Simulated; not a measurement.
## V_C-H (0) in a 128-atom cell of C (Fd-3m)

How does the lattice of C (Fd-3m) respond to V_C-H at charge 0, and which states lie at the filling edge? The model is a cell of 128 host atoms with 1 C taken out and 1 H put in.

Calculated with an electronic-structure code; plane-wave PAW DFT, PBEsol; relaxation and single points of a defect supercell.

**1. The structure**

The cell holds 128 atoms: 127 C and 1 H. Its edges and angles: a = 10.052 Å, b = 10.052 Å, c = 10.052 Å, α = 60.0°, β = 60.0°, γ = 60.0°. It derives from C (space group Fd-3m). Nearest the centre at fractional (0.500, 0.500, 0.500): H128 at 0.44 Å, C85 at 1.54 Å, C54 at 1.54 Å, C84 at 1.54 Å, C78 at 1.54 Å, C53 at 2.51 Å, C55 at 2.51 Å, C83 at 2.51 Å.

Known beforehand: the electronic dielectric constant, 5.87, and the static one, 5.87, from a response run on this crystal (DFPT, PBEsol) at that run's own cell.

The cell's shortest repeat is 10.1 Å.

The total moment is held at 1 μB.

**2. Geometry, PBEsol**

Random displacements of about 0.05 Å break the site symmetry at the start, so that the relaxation can reach a distorted minimum if there is one. Forces are taken at one point at (¼, ¼, ¼). The electron count is odd, so at least one spin is unpaired; this run locks the moment at 1 μB.

Input file q0_M1.relax/input.yaml:

```yaml
crystal:
  lattice:
    - [0.0, 7.10752372, 7.10752372]
    - [7.10752372, 0.0, 7.10752372]
    - [7.10752372, 7.10752372, 0.0]
  atoms:
    - { symbol: C, position: [0.0, 0.0, 0.0] }
    - { symbol: C, position: [0.0625, 0.0625, 0.0625] }
[... 19 atom lines left out ...]
    - { symbol: C, position: [0.0625, 0.5625, 0.5625] }
[... 1 atom line left out ...]
    - { symbol: C, position: [0.0625, 0.5625, 0.8125] }
[... 21 atom lines left out ...]
    - { symbol: C, position: [0.3125, 0.3125, 0.5625] }
    - { symbol: C, position: [0.25, 0.25, 0.75] }
    - { symbol: C, position: [0.3125, 0.3125, 0.8125] }
[... 3 atom lines left out ...]
    - { symbol: C, position: [0.3125, 0.5625, 0.3125] }
    - { symbol: C, position: [0.25, 0.5, 0.5] }
    - { symbol: C, position: [0.3125, 0.5625, 0.5625] }
    - { symbol: C, position: [0.25, 0.5, 0.75] }
    - { symbol: C, position: [0.3125, 0.5625, 0.8125] }
[... 2 atom lines left out ...]
    - { symbol: C, position: [0.25, 0.75, 0.25] }
    - { symbol: C, position: [0.3125, 0.8125, 0.3125] }
    - { symbol: C, position: [0.25, 0.75, 0.5] }
    - { symbol: C, position: [0.3125, 0.8125, 0.5625] }
    - { symbol: C, position: [0.25, 0.75, 0.75] }
[... 6 atom lines left out ...]
    - { symbol: C, position: [0.5625, 0.0625, 0.5625] }
[... 1 atom line left out ...]
    - { symbol: C, position: [0.5625, 0.0625, 0.8125] }
[... 3 atom lines left out ...]
    - { symbol: C, position: [0.5625, 0.3125, 0.3125] }
    - { symbol: C, position: [0.5, 0.25, 0.5] }
    - { symbol: C, position: [0.5625, 0.3125, 0.5625] }
    - { symbol: C, position: [0.5, 0.25, 0.75] }
    - { symbol: C, position: [0.5625, 0.3125, 0.8125] }
[... 1 atom line left out ...]
    - { symbol: C, position: [0.5625, 0.5625, 0.0625] }
    - { symbol: C, position: [0.5, 0.5, 0.25] }
    - { symbol: C, position: [0.5625, 0.5625, 0.3125] }
    - { symbol: C, position: [0.5625, 0.5625, 0.5625] }
    - { symbol: C, position: [0.5, 0.5, 0.75] }
    - { symbol: C, position: [0.5625, 0.5625, 0.8125] }
[... 1 atom line left out ...]
    - { symbol: C, position: [0.5625, 0.8125, 0.0625] }
    - { symbol: C, position: [0.5, 0.75, 0.25] }
    - { symbol: C, position: [0.5625, 0.8125, 0.3125] }
    - { symbol: C, position: [0.5, 0.75, 0.5] }
    - { symbol: C, position: [0.5625, 0.8125, 0.5625] }
[... 7 atom lines left out ...]
    - { symbol: C, position: [0.8125, 0.0625, 0.5625] }
[... 4 atom lines left out ...]
    - { symbol: C, position: [0.75, 0.25, 0.25] }
    - { symbol: C, position: [0.8125, 0.3125, 0.3125] }
    - { symbol: C, position: [0.75, 0.25, 0.5] }
    - { symbol: C, position: [0.8125, 0.3125, 0.5625] }
    - { symbol: C, position: [0.75, 0.25, 0.75] }
[... 2 atom lines left out ...]
    - { symbol: C, position: [0.8125, 0.5625, 0.0625] }
    - { symbol: C, position: [0.75, 0.5, 0.25] }
    - { symbol: C, position: [0.8125, 0.5625, 0.3125] }
    - { symbol: C, position: [0.75, 0.5, 0.5] }
[... 5 atom lines left out ...]
    - { symbol: C, position: [0.75, 0.75, 0.25] }
[... 5 atom lines left out ...]
    - { symbol: H, position: [0.446296, 0.517901, 0.517901] }
  host:
    repeats: [4, 4, 4]
    atoms:
      - { symbol: C, position: [0.0, 0.0, 0.0] }
      - { symbol: C, position: [0.25, 0.25, 0.25] }
basis:
  ecutwfc: 420
  xc_grid: 2
hamiltonian:
  xc: pbesol
  pseudopotentials: { kind: paw, paw: { folder: soft_1 }, xc_functional: pbe }
kpoints:
  mp_grid: { grid: [1, 1, 1], shift: [0.25, 0.25, 0.25] }
magnetization:
  spin_polarized: true
  initial_magnetization: 1
  spin_locking: { lock_magnetization: hard }
scf:
  occupations: { method: fixed }
  max_iter: 80
output:
  forces: true
  charged_corrections:
    epsilon: 5.87
    static_epsilon: 5.87
    defect_position: [0.5, 0.5, 0.5]
relax:
  f_tol: 0.02
  max_steps: 80
  random_displacement: { amplitude: 0.05, seed: 9202 }
checkpoint:
  write: "../q0_M1.relax.run"
  compress: false
  write_wavefunctions: true
  write_every: 100000
```

On the command line:

```
dft run input.yaml --threads 4 --pin off --max-ram 15073MiB --backend cpu --events-out ev --progress --plain --runs-dir out
```

Numbers of over 12 decimals in the logs are rounded to 6 here.

What it wrote:

```text
[... repeated set-up lines and file paths are left out, and long positions are rounded to six places ...]
Engine: dft, aarch64-unknown-linux-gnu
Pseudopotentials: kind: paw
Pseudopotential: C, paw, valence charge 4, recommended cutoff 420 eV (normal), soft_1/C.paw
Pseudopotential: H, paw, valence charge 1, recommended cutoff 420 eV (normal), soft_1/H.paw
Functional definition: PBEsol
  exchange = pbesol_x
  correlation = pbesol_c
Crystal: 128 atoms, lattice volume = 718.100 Å³
Basis set: ecut = 420 eV, 14163 PW (Γ), exchange–correlation on 144×144×144 points (8 copies of the dense FFT grid, shifted against one another)
Bands: 383, of which v1, the nominal top of the filled ones, is band 255 counted from 1 (254 counted from 0)
Symmetry: 1 space group operations
k-points: 1
Non-local potential: C, projectors of the file, l = 0: 2, l = 1: 2, l = 2: 1
Non-local potential: H, projectors of the file, l = 0: 2, l = 1: 1
PAW form: soft (Blöchl's): semilocal exchange-correlation on the pseudo side does not see the compensation charge
PAW frozen core: C, regenerated for the run's functional, and the local potential with it (the file was generated under x = pbe(κ = 0.804, μ = 0.219515), c = pbe(β = 0.066725))
PAW one-centre angular grid: C, 110 points (default); XC on 64 Gauss nodes
PAW one-centre angular grid: H, 110 points (default); XC on 64 Gauss nodes
Initial density: superposition of atomic densities (chi_scale 0.1, normalization cell)
Starting moments: Σ|m| = 1 μB on 128 of 128 sites
Initial wavefunctions: pseudopotential atomic-orbital guess
Functional: x = pbesol(κ = 0.804, μ = 0.123457), c = pbesol(β = 0.046)
SCF iter   1: F=—  HF=-31361.823110 eV  |F-HF|=—  |Δ(HF+E_count)|=         —  Δρ=7.03e-2 (↑7.02e-2 ↓7.03e-2)  dr2=9.88e1  dr2_m=2.16e-1  M=1.000 μB ∫|m|=1.003 μB  β_m=0.30  ethr=3.10e-3  ⟨swp⟩=5.0  Hψ=2596  notcnv=0  defer=242
preconditioner: auto → Resta (q_TF=auto, 2.576 Å⁻¹)  ε∞=4.3  [insulator: Δε(μ)=0.469 eV  Ē_g=17.175 eV  n_scr=180 (ndim 8)  ℏωp=31.3 eV  f_vac=0.000  ε∞_Penn≈4.3]
spin=Collinear: Resta preconditioning applied to the charge; magnetization (m = ρ↑ − ρ↓) channel mixes plain (no charge-response kernel on spin).
SCF iter   2: F=—  HF=-31343.959780 eV  |F-HF|=—  |Δ(HF+E_count)|=    1.79e1  Δρ=5.09e-2 (↑5.08e-2 ↓5.09e-2)  dr2=5.22e1  dr2_m=1.51e-1  M=1.000 μB ∫|m|=1.014 μB  β_m=0.65  ethr=3.10e-3  ⟨swp⟩=3.0  Hψ=1299  notcnv=0  defer=249
SCF iter   3: F=—  HF=-31323.941954 eV  |F-HF|=—  |Δ(HF+E_count)|=    2.00e1  Δρ=5.03e-3 (↑4.92e-3 ↓5.03e-3)  dr2=6.10e-1  dr2_m=1.97e-3  M=1.000 μB ∫|m|=1.174 μB  β_m=0.64  ethr=3.10e-3  ⟨swp⟩=2.5  Hψ=1044  notcnv=0  defer=251
SCF iter   4: F=—  HF=-31323.980548 eV  |F-HF|=—  |Δ(HF+E_count)|=   3.86e-2  Δρ=3.89e-3 (↑3.89e-3 ↓2.53e-3)  dr2=2.97e-1  dr2_m=6.47e-3  M=1.000 μB ∫|m|=1.313 μB  β_m=0.68  ethr=1.20e-4  ⟨swp⟩=3.5  Hψ=1179  notcnv=0  defer=253
SCF iter   5: F=—  HF=-31324.030423 eV  |F-HF|=—  |Δ(HF+E_count)|=   4.99e-2  Δρ=3.19e-3 (↑2.42e-3 ↓3.19e-3)  dr2=3.17e-1  dr2_m=1.96e-3  M=1.000 μB ∫|m|=1.339 μB  β_m=0.57  ethr=5.84e-5  ⟨swp⟩=3.0  Hψ=806  notcnv=0  defer=253
SCF iter   6: F=—  HF=-31324.019992 eV  |F-HF|=—  |Δ(HF+E_count)|=   1.04e-2  Δρ=1.82e-3 (↑5.82e-4 ↓1.82e-3)  dr2=4.66e-2  dr2_m=4.02e-3  M=1.000 μB ∫|m|=1.441 μB  β_m=0.78  ethr=5.84e-5  ⟨swp⟩=2.5  Hψ=535  notcnv=0  defer=252
SCF iter   7: F=—  HF=-31324.030464 eV  |F-HF|=—  |Δ(HF+E_count)|=   1.05e-2  Δρ=1.15e-3 (↑8.81e-4 ↓1.15e-3)  dr2=3.51e-3  dr2_m=6.17e-3  M=1.000 μB ∫|m|=1.622 μB  β_m=0.89  ethr=9.16e-6  ⟨swp⟩=3.0  Hψ=738  notcnv=0  defer=253
SCF iter   8: F=—  HF=-31324.042213 eV  |F-HF|=—  |Δ(HF+E_count)|=   1.17e-2  Δρ=1.03e-3 (↑1.03e-3 ↓7.94e-4)  dr2=2.14e-3  dr2_m=5.20e-3  M=1.000 μB ∫|m|=1.786 μB  β_m=0.95  ethr=6.90e-7  ⟨swp⟩=3.0  Hψ=1270  notcnv=0  defer=249
SCF iter   9: F=—  HF=-31324.057524 eV  |F-HF|=—  |Δ(HF+E_count)|=   1.53e-2  Δρ=2.17e-4 (↑2.17e-4 ↓2.09e-4)  dr2=1.36e-3  dr2_m=4.43e-5  M=1.000 μB ∫|m|=2.074 μB  β_m=0.92  ethr=4.20e-7  ⟨swp⟩=4.0  Hψ=1448  notcnv=0  defer=253
SCF iter  10: F=—  HF=-31324.057224 eV  |F-HF|=—  |Δ(HF+E_count)|=   3.00e-4  Δρ=1.70e-4 (↑6.55e-5 ↓1.70e-4)  dr2=2.38e-4  dr2_m=7.14e-5  M=1.000 μB ∫|m|=2.099 μB  β_m=0.93  ethr=2.66e-7  ⟨swp⟩=2.0  Hψ=1111  notcnv=0  defer=253
SCF iter  11: F=—  HF=-31324.057318 eV  |F-HF|=—  |Δ(HF+E_count)|=   9.44e-5  Δρ=9.41e-5 (↑9.41e-5 ↓4.12e-5)  dr2=6.08e-5  dr2_m=2.58e-5  M=1.000 μB ∫|m|=2.067 μB  β_m=0.96  ethr=4.68e-8  ⟨swp⟩=3.0  Hψ=1084  notcnv=0  defer=253
SCF iter  12: F=—  HF=-31324.057358 eV  |F-HF|=—  |Δ(HF+E_count)|=   4.00e-5  Δρ=1.93e-5 (↑1.34e-5 ↓1.93e-5)  dr2=5.03e-6  dr2_m=1.04e-6  M=1.000 μB ∫|m|=2.082 μB  β_m=0.95  ethr=1.96e-9  ⟨swp⟩=2.0  Hψ=2340  notcnv=0
SCF iter  13: F=—  HF=-31324.057359 eV  |F-HF|=—  |Δ(HF+E_count)|=   6.22e-7  Δρ=8.87e-6 (↑5.83e-6 ↓8.87e-6)  dr2=2.83e-7  dr2_m=3.23e-7  M=1.000 μB ∫|m|=2.081 μB  β_m=0.97  ethr=9.88e-10  ⟨swp⟩=3.0  Hψ=1428  notcnv=0
SCF iter  14: F=-31324.057360 eV  HF=-31324.057360 eV  |F-HF|=3.14e-8  |Δ(HF+E_count)|=   5.82e-7  Δρ=2.93e-6 (↑2.43e-6 ↓2.93e-6)  dr2=1.43e-8  dr2_m=4.46e-8  M=1.000 μB ∫|m|=2.080 μB  ethr=5.56e-11  ⟨swp⟩=3.5  Hψ=1593  notcnv=0
SCF 1 converged in 14 iterations: F = -31324.057360 eV  dr2 = 1.43e-8
  greatest PAW one-centre occupation: 0.684 electrons in one spin orbital (limit 2), on the C atom at site 84 (counted from 0), in its partial waves of l = 0
relax step   1: F+E_penalty+E_count = -31324.05735968 eV  Δ(F+E_penalty+E_count) = +0.000e0 eV  max|allowed force component| = 3.815e0 eV/Å  Δτ_max = 0.0000 Å  (14 SCF iters, dr2 threshold 1.00e-5 eV, accepted)
[... the SCF cycles and remarks between the steps are left out from here to the last step ...]
relax step   2: F+E_penalty+E_count = -31331.39018794 eV  Δ(F+E_penalty+E_count) = -7.333e0 eV  max|allowed force component| = 2.367e0 eV/Å  Δτ_max = 0.1434 Å  (8 SCF iters, dr2 threshold 1.00e-4 eV, accepted)
relax step   3: F+E_penalty+E_count = -31332.85747131 eV  Δ(F+E_penalty+E_count) = -1.467e0 eV  max|allowed force component| = 9.418e-1 eV/Å  Δτ_max = 0.2000 Å  (9 SCF iters, dr2 threshold 1.00e-4 eV, accepted)
relax step   4: F+E_penalty+E_count = -31332.95341405 eV  Δ(F+E_penalty+E_count) = -9.594e-2 eV  max|allowed force component| = 4.760e-1 eV/Å  Δτ_max = 0.1105 Å  (8 SCF iters, dr2 threshold 1.00e-4 eV, accepted)
relax step   5: F+E_penalty+E_count = -31332.95843575 eV  Δ(F+E_penalty+E_count) = -5.022e-3 eV  max|allowed force component| = 2.748e-1 eV/Å  Δτ_max = 0.0720 Å  (8 SCF iters, dr2 threshold 3.59e-5 eV, accepted)
relax step   6: F+E_penalty+E_count = -31332.96723343 eV  Δ(F+E_penalty+E_count) = -8.798e-3 eV  max|allowed force component| = 2.378e-2 eV/Å  Δτ_max = 0.0169 Å  (8 SCF iters, dr2 threshold 1.93e-5 eV, accepted)
relax step   7: F+E_penalty+E_count = -31332.96723374 eV  Δ(F+E_penalty+E_count) = -3.060e-7 eV  max|allowed force component| = 2.373e-2 eV/Å  Δτ_max = 0.0000 Å  (6 SCF iters, accepted)
SCF iter   1: F=—  HF=-31332.968109 eV  |F-HF|=—  |Δ(HF+E_count)|=         —  Δρ=7.84e-5 (↑7.84e-5 ↓7.80e-5)  dr2=1.10e-4  dr2_m=6.47e-7  M=1.000 μB ∫|m|=1.516 μB  β_m=0.30  ethr=2.43e-7  ⟨swp⟩=4.0  Hψ=1441  notcnv=0  defer=253
SCF iter   2: F=—  HF=-31332.968099 eV  |F-HF|=—  |Δ(HF+E_count)|=   9.65e-6  Δρ=5.38e-5 (↑5.38e-5 ↓5.35e-5)  dr2=4.46e-5  dr2_m=3.14e-7  M=1.000 μB ∫|m|=1.516 μB  β_m=0.57  ethr=2.17e-8  ⟨swp⟩=2.0  Hψ=784  notcnv=0  defer=242
SCF iter   3: F=—  HF=-31332.967379 eV  |F-HF|=—  |Δ(HF+E_count)|=   7.20e-4  Δρ=2.26e-5 (↑2.26e-5 ↓1.62e-5)  dr2=1.46e-5  dr2_m=1.57e-7  M=1.000 μB ∫|m|=1.516 μB  β_m=0.50  ethr=8.77e-9  ⟨swp⟩=2.0  Hψ=844  notcnv=0  defer=242
SCF iter   4: F=—  HF=-31332.967377 eV  |F-HF|=—  |Δ(HF+E_count)|=   1.62e-6  Δρ=5.08e-6 (↑5.08e-6 ↓5.03e-6)  dr2=8.41e-7  dr2_m=4.39e-9  M=1.000 μB ∫|m|=1.516 μB  β_m=0.56  ethr=2.86e-9  ⟨swp⟩=2.0  Hψ=617  notcnv=0  defer=242
iter 5 did not close the SCF: its close was put off for a magnetic moment that had not settled (scf_convergence_deferred on its scf_iter line)
SCF iter   5: F=-31332.967377 eV  HF=-31332.967377 eV  |F-HF|=2.17e-8  |Δ(HF+E_count)|=   1.21e-7  Δρ=1.38e-6 (↑1.38e-6 ↓1.35e-6)  dr2=5.21e-8  dr2_m=1.07e-9  M=1.000 μB ∫|m|=1.516 μB  β_m=0.65  ethr=1.96e-11  ⟨swp⟩=2.0  Hψ=2082  notcnv=0
SCF iter   6: F=-31332.967377 eV  HF=-31332.967377 eV  |F-HF|=4.00e-10  |Δ(HF+E_count)|=   2.35e-9  Δρ=4.42e-7 (↑4.42e-7 ↓4.24e-7)  dr2=2.56e-9  dr2_m=3.27e-10  M=1.000 μB ∫|m|=1.516 μB  ethr=1.02e-11  ⟨swp⟩=1.0  Hψ=1583  notcnv=0
SCF 8 converged in 6 iterations: F = -31332.967377 eV  dr2 = 2.56e-9
relax step   8: F+E_penalty+E_count = -31332.96737703 eV  Δ(F+E_penalty+E_count) = -1.433e-4 eV  max|allowed force component| = 8.621e-3 eV/Å  Δτ_max = 0.0021 Å  (6 SCF iters, accepted)
NSCF: frozen V_eff on 1 k-points
the band table was solved once a step of the walk had ended and its energy, with any forces and stress, was formed, with the checks that follow a solve (3744 applications of the Hamiltonian). They found nothing against the state; [...]
SCF converged after 6 iterations
Stability checked in part: among states of this total moment the steps that led to this state did not find it unstable. No probe was made; neither looks for a lower state of another moment (fixed_total_moment; see scf.lower_state_search)
Magnetization: 1.0000 μB (255.0000 up, 254.0000 down)
Absolute magnetization: 1.5190 μB (∫|ρ↑−ρ↓|, with the PAW one-centre terms)
Spin contamination: 0.0762 ħ² per cell (⟨S²⟩ above its minimum at these occupations)
Per-site moments (μB) at R_I (Å): [(-7.292091791985269e-5, 0.634464), (0.000251238, 0.634482), (-3.604407249291059e-6, 0.634190), [... 125 left out ...]
Free energy (F): -31332.967377 eV
Harris-Foulkes:  -31332.967377 eV  (|F-HF|=4.00e-10)
Internal energy: -31332.967377 eV  (E = F + TS)
E sigma→0 (E₀):  -31332.967377 eV
Fermi energy:    14.319040 (↑ 14.319040, ↓ 13.761996) eV
--- Per-component energies (eV) ---
  E_band       = 2215.704542
  E_kinetic    = 11459.053530
  E_local      = -7143.917326  (includes V_loc(G=0)·N_el)
  E_nonlocal   = 2919.996828
  E_hartree    = 1727.397384
  E_xc         = -6036.199514
  E_vxc        = -7478.797035  (∫ρ·V_xc dr)
  E_paw        = -12204.854698  (= ΣΔE_a)
  E_vpaw       = -995.427821  (= ΣTr[D̂ρ^β])
  E_aug_tail   = 0.001485  (compensation charges beyond the density's cutoff)
  E_ewald      = -22057.124828
  E_core_change = 2.679762  (= ΣΔE_core)
  E_smearing   = -0.000000  (= −TS)
  E_closure    = -0.000000  (closes the sum)
  Σ components = -31332.967377   (vs F -31332.967377, Δ=0.00e0)
--- Forces (eV/Å), atoms counted from 1 ---
  atom   1  C     -0.00032921    -0.00119202     0.00032490
  atom   2  C      0.00136617    -0.00051090    -0.00013668
  [... 50 atoms left out ...]
  atom  53  C     -0.00182182     0.00016891    -0.00037277
  atom  54  C     -0.00224811     0.00862125     0.00266066
  atom  55  C      0.00008374    -0.00247440     0.00126468
  [... 5 atoms left out ...]
  atom  61  C      0.00224039     0.00004640     0.00126137
  [... 15 atoms left out ...]
  atom  77  C      0.00129787    -0.00061020    -0.00095464
  atom  78  C      0.00210449    -0.00167463     0.00119177
  atom  79  C      0.00129470    -0.00108022     0.00152142
  [... 4 atoms left out ...]
  atom  84  C      0.00414757    -0.00050343    -0.00548902
  atom  85  C      0.00133911     0.00251743    -0.00250090
  [... 42 atoms left out ...]
  atom 128  H      0.00033725    -0.00681679    -0.00024402
  max |Σ_I F_I| component: 1.67e-5 eV/Å
--- Band table (eV) ---
  k-point 0 ↑: bands = ["-8.1611", "-7.2975", "-6.7516", "-6.7418", [... 375 left out ...] "24.3588", "24.3768", "24.3915", "24.4167"]
  k-point 0 ↓: bands = ["-8.1538", "-7.2904", "-6.7472", "-6.7378", [... 375 left out ...] "24.3671", "24.3838", "24.3945", "24.4269"]
--- Relaxed structure (8 steps of the walk, 8 accepted, 0 SCFs on fresh bases) ---
  F+E_penalty+E_count = -31332.96737703 eV   max|allowed force component| = 8.621e-3 eV/Å
  atoms:
    - { symbol: C, position: [-0.000433, -4.37665205176324e-5, 9.932245101080053e-5] }
    - { symbol: C, position: [0.062250, 0.062408, 0.062641] }
    [... 50 atoms left out ...]
    - { symbol: C, position: [0.246601, 0.501006, 0.501626] }
    - { symbol: C, position: [0.296736, 0.567905, 0.568941] }
    - { symbol: C, position: [0.244519, 0.501748, 0.752649] }
    [... 5 atoms left out ...]
    - { symbol: C, position: [0.245162, 0.751866, 0.502104] }
    [... 15 atoms left out ...]
    - { symbol: C, position: [0.500224, 0.250698, 0.499344] }
    - { symbol: C, position: [0.570831, 0.296935, 0.562834] }
    - { symbol: C, position: [0.499143, 0.254722, 0.746012] }
    [... 4 atoms left out ...]
    - { symbol: C, position: [0.571523, 0.562919, 0.298189] }
    - { symbol: C, position: [0.569508, 0.568954, 0.567150] }
    [... 42 atoms left out ...]
    - { symbol: H, position: [0.427232, 0.525630, 0.528805] }
```

It took 4.3 min on 4 threads of Arm Neoverse V2, shared host; peak memory 3.2 GiB; 17 min of CPU time.

Relaxation path:

| step | energy less that of the first step (eV) | largest force component (eV/Å) |
| --- | --- | --- |
| 1 | 0.0000 | 3.8149 |
| 2 | -7.3328 | 2.3667 |
| 3 | -8.8001 | 0.9418 |
| 4 | -8.8961 | 0.4760 |
| 5 | -8.9011 | 0.2748 |
| 6 | -8.9099 | 0.0238 |
| 7 | -8.9099 | 0.0237 |
| 8 | -8.9100 | 0.0086 |

The atoms that moved most (Å, from the sites as typed, ahead of the random displacement, the mean shift of all atoms taken out):

| atom | dx | dy | dz | length |
| --- | --- | --- | --- | --- |
| H128 | 0.130 | -0.056 | -0.077 | 0.161 |
| C85 | 0.077 | 0.085 | 0.099 | 0.152 |
| C78 | -0.111 | 0.064 | -0.048 | 0.136 |
| C84 | -0.101 | -0.035 | 0.071 | 0.128 |
| C54 | 0.082 | -0.064 | -0.070 | 0.125 |
| C90 | 0.006 | 0.036 | -0.029 | 0.046 |
| C79 | 0.003 | -0.032 | 0.031 | 0.045 |
| C55 | 0.029 | -0.018 | -0.023 | 0.041 |

The largest force component ends at 0.0086 eV/Å, within the tolerance of 0.02 eV/Å. The energy fell by 8.91 eV, counted from the randomly displaced start.

Neighbours of the ideal centre at the end:

| atom | distance (Å) |
| --- | --- |
| H128 | 0.600 |
| C84 | 1.657 |
| C78 | 1.667 |
| C54 | 1.668 |
| C85 | 1.688 |
| C90 | 2.466 |
| C79 | 2.469 |
| C83 | 2.495 |
| C86 | 2.500 |
| C77 | 2.508 |
| C92 | 2.509 |
| C116 | 2.509 |
| C108 | 2.513 |
| C114 | 2.514 |
| C53 | 2.534 |
| C61 | 2.547 |

Neighbours of the added atoms: H128: C54 1.07, C85 1.93, C78 1.97 Å.

(Continued in part 2 of 2.)

[Logs are printed without paths, hosts, clocks, repeated set-up lines and the standing remarks that a program may print on its own settings, such as how far it seeks lower states.]

[Hosts, paths, dates, database ids (printed as entryN), source tags and the programs' standing remarks are cut or masked in the printed files.]

[A defect's name tells the site on which it was built; relaxed atoms can leave that site.]

[For some hosts the program warned that the k-mesh of the response run may be too coarse for force constants and the static dielectric constant; such warnings are not shown here.]
